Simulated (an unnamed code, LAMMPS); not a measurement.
## Glassy 62GeO2-38BaO (mol %) (76 atoms): a reference run and its variants

Density of this cell: 4.75 g/cm³. The cell holds 76 atoms: 18 Ge, 11 Ba and 47 O. Cell: a = 10.766 Å, b = 10.766 Å, c = 10.766 Å, α = 90.0°, β = 90.0°, γ = 90.0°. 76 atoms (18 Ge, 11 Ba, 47 O) placed at random at 4.59 g/cm³, melted at 4000 K for 10 ps at fixed volume with the Morse and Coulomb pair potential with partial charges (Pedone, Malavasi, Menziani, Cormack and Segre, J. Phys. Chem. B 110, 11780 (2006)). Quenched from 4000 K to 300 K at 20 K/ps and fixed volume, held 10 ps at zero pressure, then minimised at fixed cell.

Geometry: as in the input.

Reference run: Kohn-Sham DFT, PBE, PAW (set soft_2), plane waves (unnamed code), cutoff 420 eV, Γ point, gaussian smearing of 0.025 eV.

- r.m.s. force component: 1.056 eV/Å
- pressure: 6.503 GPa
- gap (highest filled to lowest empty level): 2.249 eV
- SCF cycles: 9
- time: 9.2 s on 4 threads of Intel Xeon 6975P-C (Granite Rapids), shared host

Q: Estimate how much each variant changes the results, and its time and memory.
- k-mesh 2×2×2
- functional revPBE
- r2SCAN+rVV10 (500 eV)
- cutoff 200 eV
- functional HSE06
- functional r2SCAN (500 eV)

Each row is set against the plane-wave reference (Kohn-Sham DFT, PBE, PAW (set soft_2), plane waves; r.m.s. force component 1.06 eV/Å). Energies are set beside the reference only for runs with its functional, potentials and electron count. The program adds a Pulay correction for the finite basis to its stress, so pressure follows the cutoff otherwise than in a code without one. Times are for 4 threads of Intel Xeon 6975P-C (Granite Rapids), shared host. The reference's time includes grids, which some other runs skip.

```
                       run  Δ force, r.m.s. (meV/Å)  share of r.m.s. force (%)  Δ energy (meV/atom)  Δ pressure (GPa)  Δ gap (eV)  cycles     time  host memory (GiB)
                 reference                        -                          -                    -                 -           -       9    9.2 s                1.7
              k-mesh 2×2×2                     7.79                      0.738                -2.55            0.0097     -0.0048       9     75 s                6.3
         functional revPBE                     47.4                       4.49                    -              2.28       0.101      10    9.2 s                1.7
     r2SCAN+rVV10 (500 eV)                      196                       18.5                    -             -5.31       0.525      10     79 s                4.5
             cutoff 200 eV                      290                       27.5                 5929              1.00      -0.526      11    4.2 s               0.86
          functional HSE06                      242                       22.9                    -             -4.52        1.73      20  2.9 min                4.2
functional r2SCAN (500 eV)                      207                       19.6                    -             -4.40       0.578      10     22 s                3.5
```

Among the changes of functional, dispersion, potentials or spin set against this reference, functional HSE06 moves the forces most, by 242 meV/Å r.m.s. (23 %). Among numerical settings the force difference runs from 7.8 meV/Å (k-mesh 2×2×2) to 290 meV/Å (cutoff 200 eV). The gap changes by +1.73 eV with HSE06. 

[Logs are printed without paths, hosts, clocks, repeated set-up lines and the standing remarks that a program may print on its own settings, such as how far it seeks lower states.]

[Hosts, paths, dates, database ids (printed as entryN), source tags and the programs' standing remarks are cut or masked in the printed files.]
